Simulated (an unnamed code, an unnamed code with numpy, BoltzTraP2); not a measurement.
# Carriers in ZnO (zincite), part 2 of 3

How do electrons and holes move in ZnO (zincite)? Find the band edges, their curvature and the transport coefficients against doping.

unnamed code; DFT LDA, scalar-relativistic, plane waves, PAW.

So far, gap on the ground-state mesh (eV): step 2 (a first look on a coarse mesh) 0.734; step 3 (relaxing the atoms, k-mesh 9×9×6, smearing width 0.02 eV) 0.735.

## Step 5: Effective masses

Central differences along 13 directions give the curvature at each extremum. Two step lengths are used, which the caption names.

Contents of input.yaml:

```yaml
crystal:
  lattice:
    - [3.2493078425, 0.0, 0.0]
    - [-1.6246539213, 2.8139831364, 0.0]
    - [0.0, 0.0, 5.205709]
  atoms:
    - { symbol: Zn, position: [0.3333333333, 0.6666666667, 0.4991668338] }
    - { symbol: Zn, position: [0.6666666667, 0.3333333333, -0.0008331662] }
    - { symbol: O, position: [0.6666666667, 0.3333333333, 0.3798431662] }
    - { symbol: O, position: [0.3333333333, 0.6666666667, 0.8798431662] }
kpoints:
  mp_grid: { grid: [9, 9, 6] }
hamiltonian:
  xc: lda
scf:
  occupations: { method: gaussian, width: 0.01 }
  n_extra_bands: 10
output:
  eigenvalues: true
  eigenstates:
    kpoints:
      - [0.0, 0.0, 0.0]
      - [0.004137147, -0.002068574, 0.0]
      - [0.0, 0.003582875, 0.0]
      - [0.0, 0.0, 0.006628115]
      - [0.002925405, 0.001070772, 0.0]
      - [0.002925405, -0.003996177, 0.0]
      - [0.002925405, -0.001462702, 0.004686785]
      - [0.002925405, -0.001462702, -0.004686785]
      [... 98 more points cut here ...]
checkpoint:
  read: start.run
  write: ck
  compress: false
  write_wavefunctions: false
  write_every: 100000
```

Started as:

```console
$ dft run input.yaml --threads 4 --pin off --max-ram 9216MiB --backend cpu --events-out ev --progress --plain --runs-dir out
```

Numbers of over 12 decimals in the logs are rounded to 6 here.

The log of the run:

```text
[...]
Crystal: 4 atoms, lattice volume = 47.598 Å³
Basis set: ecut = 420 eV, 941 PW (Γ)
Bands: 28, of which v1, the nominal top of the filled ones, is band 18 counted from 1 (17 counted from 0)
Symmetry: 12 space group operations
[...]
k-points: 48 of 486 (time reversal used)
[...]
SCF iter   2: F=-7603.886208 eV  HF=-7603.886208 eV  |F-HF|=9.73e-11  |Δ(HF+E_count)|=   2.42e-9  Δρ=8.14e-7  dr2=2.40e-10  ethr=1.46e-12  ⟨swp⟩=4.7  Hψ=4276  notcnv=0
SCF 1 converged in 2 iterations: F = -7603.886208 eV  dr2 = 2.40e-10
[...]
SCF converged after 2 iterations
Free energy (F): -7603.886208 eV
[...]
Internal energy: -7603.886208 eV  (E = F + TS)
E sigma→0 (E₀):  -7603.886208 eV
Fermi energy:    7.137013 eV
[...]
--- Band table (eV; the first three rows and the last of 48) ---
  k-point 0: bands = [... 14 lower, 5.9648, 6.6854, 6.7696, 6.7696, 7.5043, 11.8421, 14.8807, 19.4294, ... 6 higher]
  k-point 1: bands = [... 14 lower, 6.0196, 6.1164, 6.7161, 6.7161, 8.1595, 11.6234, 15.0758, 19.4335, ... 6 higher]
  k-point 2: bands = [... 14 lower, 6.1693, 6.1693, 6.5719, 6.5719, 9.1556, 11.0215, 15.6697, 18.1049, ... 6 higher]
  k-point 47: bands = [... 14 lower, 4.0275, 4.0275, 5.5383, 5.5383, 14.6394, 14.6394, 14.6470, 14.6470, ... 6 higher]
```

Wall time 3.4 s (4 threads of Arm Neoverse V2, shared host); peak memory 0.38 GiB; 13 s of CPU time.

This step gave:

```yaml
gap: 0.7347 eV
least_direct_gap_at_the_extrema: 0.7347 eV
```

Principal masses from central differences at 0.008 and 0.03 1/Å; none where several bands meet, where no mass tensor could be fitted or where the gap at the point is too small for a parabola. Band extrema:

```
      band  point  k1  k2  k3  valleys in the zone  degeneracy  E - E_VBM (eV)  direct gap there (eV)  m1 (m_e)  m2 (m_e)  m3 (m_e)  DOS mass of one valley (m_e)  conductivity mass (m_e)  non-parabolicity (1/eV)
conduction      Γ   0   0   0                    1           1          0.7347                 0.7347     0.135     0.135     0.139                         0.136                    0.136                        -
   valence      Γ   0   0   0                    1           2               0                 0.7347         -         -         -                             -                        -                        -
```

Cartesian directions of the cell. Directional masses, by row:

```
      band  point  branch from the edge  offset from the edge (eV)  m along 100 (m_e)  m along 010 (m_e)  m along 001 (m_e)  m along 110 (m_e)  m along 101 (m_e)  m along 011 (m_e)  m along 111 (m_e)
conduction      Γ                     1                          0              0.135              0.135              0.139              0.135              0.137              0.137              0.136
   valence      Γ                     1                          0               2.08               2.05               2.88               2.05               2.38               2.38                2.1
   valence      Γ                     2                          0              0.149              0.149               2.88              0.149              0.285              0.285              0.218
   valence      Γ                     3                     0.0842                2.1                2.1              0.151                2.1              0.283              0.283                0.4
```

Band alignment, in eV, zero at the valence-band maximum:

```
              energy (eV)
conduction Γ         0.73
   valence Γ         0.00
   valence Γ         0.00
   valence Γ        -0.08
```

The refined gap is 0.735 eV, within a few meV of the value on the ground-state mesh.

## Step 6: Boltzmann transport at constant relaxation time

Boltzmann transport with one relaxation time: doping only moves the chemical potential, and τ drops out of the Seebeck and Hall coefficients.

This step: DFT LDA, scalar-relativistic, plane waves, PAW (unnamed code with numpy post-processing).

Numbers from this step:

- hole density-of-states mass at 300 K: 2.93 m_e, all valleys
- electron density-of-states mass at 300 K: 0.146 m_e, all valleys; rough where light
- gap used: 0.7347 eV

Rigid bands, constant relaxation time; rows that the mesh does not resolve are left out; y agrees with x. Transport, by row, the first 40 of 45 rows:

```
T (K)  doping (cm^-3, + holes)  mu - E_VBM (eV)  S x (uV/K)  S z (uV/K)  sigma/tau x (1/(Ω m s))  sigma/tau z (1/(Ω m s))  kappa_e/tau x (W/(m K s))  kappa_e/tau z (W/(m K s))  S² sigma/tau x (W/(m K² s))  S² sigma/tau z (W/(m K² s))  R_H, B along z (cm³/C)  Lorenz number (1e-8 V²/K²)  conductivity mass (m_e)  minority/majority carriers  mean S with tau ~ 1/DOS (uV/K)
  300                 -1.00e21            1.911       -10.2       -10.6                  5.94e19                  6.21e19                    4.36e14                    4.52e14                       6.17e9                       7.00e9                -0.00625                        2.44                    0.467                    1.00e-33                            -1.9
  300                 -3.00e20            1.413       -16.6       -16.2                  2.47e19                  2.54e19                    1.80e14                    1.85e14                       6.82e9                       6.67e9                 -0.0208                        2.43                    0.339                    7.50e-25                            -2.4
  300                 -1.00e20            1.128       -27.8       -27.7                  1.08e19                  1.11e19                    7.79e13                    8.03e13                       8.33e9                       8.51e9                 -0.0626                        2.41                    0.259                    1.40e-19                            -7.9
  300                 -3.00e19           0.9374       -51.4       -53.2                  4.09e18                  4.12e18                    2.87e13                    2.90e13                      1.08e10                      1.17e10                  -0.209                        2.34                    0.206                    7.50e-16                           -21.5
  300                 -1.00e19           0.8368       -93.3         -95                  1.59e18                  1.57e18                    1.03e13                    1.02e13                      1.38e10                      1.41e10                  -0.628                        2.17                    0.178                    1.10e-13                           -62.9
  300                 -1.00e18           0.7319      -248.7      -248.5                  1.78e17                  1.74e17                    1.01e12                    1.01e12                      1.10e10                      1.08e10                   -6.31                         1.9                     0.16                    6.40e-11                          -203.6
  300                 -1.00e17           0.6669      -441.2      -440.6                  1.80e16                  1.78e16                    9.98e10                    9.97e10                       3.51e9                       3.45e9                   -63.1                        1.85                    0.157                     7.90e-9                          -393.1
  300                  1.00e17           0.1845       829.4       847.8                  1.63e15                  1.03e15                     9.18e9                     6.56e9                       1.12e9                       7.38e8                     121                        1.93                     1.97                     8.10e-9                             775
  300                  1.00e18            0.125         631       649.4                  1.63e16                  1.03e16                    9.18e10                    6.56e10                       6.50e9                       4.33e9                      12                        1.93                     1.97                    8.00e-11                           576.7
  300                  3.00e18           0.0964       536.5       554.9                  4.90e16                  3.08e16                    2.75e11                    1.97e11                      1.41e10                       9.49e9                    4.01                        1.94                     1.97                    8.90e-12                           482.2
  300                  1.00e19           0.0648       433.3       451.7                  1.63e17                  1.03e17                    9.20e11                    6.58e11                      3.06e10                      2.10e10                     1.2                        1.94                     1.97                    7.90e-13                           379.2
  300                  3.00e19           0.0351       340.1       358.7                  4.87e17                  3.08e17                    2.77e12                    1.98e12                      5.63e10                      3.97e10                   0.391                        1.96                     1.98                    8.30e-14                           286.6
  300                  1.00e20         -5.00e-4       241.4       260.2                  1.60e18                  1.03e18                    9.36e12                    6.73e12                      9.30e10                      6.99e10                   0.111                        2.01                        2                    6.30e-15                           189.7
  300                  3.00e20          -0.0409       160.8         179                  4.58e18                  3.13e18                    2.87e13                    2.10e13                      1.18e11                      1.00e11                  0.0324                        2.13                     2.07                    4.40e-16                           112.2
  300                  1.00e21          -0.1068        96.7       109.5                  1.39e19                  1.07e19                    9.49e13                    7.40e13                      1.30e11                      1.29e11                 0.00825                        2.29                      2.2                    1.00e-17                            59.3
  600                 -3.00e20            1.407       -33.5       -33.1                  2.45e19                  2.52e19                    3.54e14                    3.64e14                      2.76e10                      2.76e10                 -0.0209                        2.41                    0.341                    2.00e-12                            -5.7
  600                 -1.00e20            1.118       -55.5       -55.9                  1.06e19                  1.09e19                    1.48e14                    1.52e14                      3.26e10                      3.41e10                 -0.0631                        2.33                    0.263                     1.60e-9                           -17.3
  600                 -3.00e19           0.9223       -99.9      -101.9                  3.93e18                  3.98e18                    5.09e13                    5.16e13                      3.92e10                      4.13e10                  -0.211                        2.16                    0.214                     2.40e-7                           -52.1
  600                 -1.00e19           0.8109      -163.8      -166.2                  1.47e18                  1.46e18                    1.76e13                    1.77e13                      3.94e10                      4.05e10                  -0.636                           2                    0.192                     6.30e-6                          -115.5
  600                 -3.00e18           0.7256      -253.2      -255.3                  4.66e17                  4.62e17                    5.29e12                    5.34e12                      2.98e10                      3.01e10                   -2.12                        1.91                    0.182                     1.10e-4                          -202.6
  600                 -1.00e18           0.6617      -342.9      -344.9                  1.58e17                  1.57e17                    1.79e12                    1.80e12                      1.86e10                      1.86e10                   -6.36                         1.9                    0.179                      0.0011                          -291.2
  600                 -1.00e17           0.5446        -516      -521.3                  1.78e16                  1.76e16                    4.53e11                    3.94e11                       4.74e9                       4.78e9                   -56.4                        4.08                        -                       0.098                          -477.9
  600                  1.00e17           0.4242        67.1       -43.1                  3.34e15                  2.91e15                    1.41e12                    1.23e12                     15000000                      5400000                    -137                        70.4                        -                       0.098                            -663
  600                  1.00e18           0.3104       715.9       729.5                  1.47e16                  1.10e16                    4.87e11                    4.56e11                       7.54e9                       5.84e9                    8.58                         5.9                     2.09                      0.0012                          -185.2
  600                  3.00e18           0.2536       640.6       660.8                  4.36e16                  3.24e16                    6.22e11                    5.20e11                      1.79e10                      1.41e10                     3.2                        2.46                     2.12                     1.30e-4                           393.7
  600                  1.00e19           0.1911       539.3       560.2                  1.45e17                  1.08e17                    1.75e12                    1.40e12                      4.22e10                      3.38e10                   0.971                        2.06                     2.13                     1.20e-5                           460.5
  600                  3.00e19           0.1335       445.4       466.3                  4.34e17                  3.23e17                    5.17e12                    4.13e12                      8.61e10                      7.03e10                   0.323                        2.02                     2.13                     1.30e-6                           383.7
  600                  1.00e20           0.0685       343.8       364.3                  1.44e18                  1.08e18                    1.72e13                    1.38e13                      1.70e11                      1.43e11                  0.0953                        2.03                     2.14                     1.10e-7                           284.9
  600                  3.00e20           0.0041         255       274.2                  4.24e18                  3.26e18                    5.15e13                    4.17e13                      2.76e11                      2.45e11                  0.0307                        2.05                     2.16                     1.10e-8                           198.7
  600                  1.00e21          -0.0825         168       183.3                  1.36e19                  1.11e19                    1.70e14                    1.42e14                      3.84e11                      3.73e11                 0.00877                         2.1                     2.21                    6.00e-10                           120.1
  900                 -3.00e20            1.397       -50.3         -50                  2.42e19                  2.49e19                    5.16e14                    5.31e14                      6.13e10                      6.22e10                 -0.0211                        2.36                    0.345                     4.10e-8                           -10.2
  900                 -1.00e20            1.103       -82.4       -82.9                  1.03e19                  1.06e19                    2.08e14                    2.13e14                      7.01e10                      7.30e10                 -0.0637                        2.24                     0.27                     5.40e-6                           -30.4
  900                 -3.00e19           0.8964      -141.4      -143.4                  3.72e18                  3.78e18                    6.91e13                    7.01e13                      7.44e10                      7.77e10                  -0.214                        2.06                    0.226                     2.60e-4                           -82.9
  900                 -1.00e19           0.7687      -215.3      -217.8                  1.36e18                  1.37e18                    2.45e13                    2.47e13                      6.29e10                      6.48e10                  -0.641                        2.01                    0.208                       0.004                          -156.9
  900                 -3.00e18           0.6622      -300.9      -304.4                  4.46e17                  4.46e17                    1.07e13                    1.03e13                      4.03e10                      4.13e10                   -2.02                        2.63                        -                        0.05                          -247.7
  900                 -1.00e18           0.5937      -342.9      -350.9                  2.02e17                  2.01e17                    1.07e13                    9.60e12                      2.37e10                      2.47e10                    -4.4                         5.7                        -                        0.28                          -316.6
  900                 -1.00e17           0.5485      -326.2      -344.3                  1.22e17                  1.20e17                    1.44e13                    1.26e13                      1.30e10                      1.42e10                   -6.88                        12.6                        -                        0.87                            -364
  900                  1.00e17           0.5379      -310.4      -332.4                  1.09e17                  1.07e17                    1.56e13                    1.37e13                      1.05e10                      1.18e10                   -7.47                        15.4                        -                        0.87                          -375.1
  900                  1.00e18           0.4938      -165.3      -209.5                  7.54e16                  7.19e16                    2.15e13                    1.90e13                       2.06e9                       3.16e9                    -8.7                        30.9                        -                        0.28                          -420.5
  900                  3.00e18             0.43       243.2       191.7                  6.84e16                  6.04e16                    2.36e13                    2.24e13                       4.05e9                       2.22e9                   -3.75                        39.2                        -                       0.055                          -474.9
```

Mean of the diagonal. Seebeck coefficient against p-type doping:

```
p-type doping (cm^-3)  300 K (μV/K)  600 K (μV/K)  900 K (μV/K)
               1.0e17           836          30.4          -318
               1.0e18           637           720          -180
               3.0e18           543           647           226
               1.0e19           439           546           534
               3.0e19           346           452           505
               1.0e20           248           351           410
               3.0e20           167           261           318
               1.0e21           101           173           222
```

[end of part 2 of 3]

[Launcher and loader lines and one remark on files are left out of these logs.]

[Logs are printed without paths, hosts, clocks, repeated set-up lines and the standing remarks that a program may print on its own settings, such as how far it seeks lower states.]

[Hosts, paths, dates, database ids (printed as entryN), source tags and the programs' standing remarks are cut or masked in the printed files.]
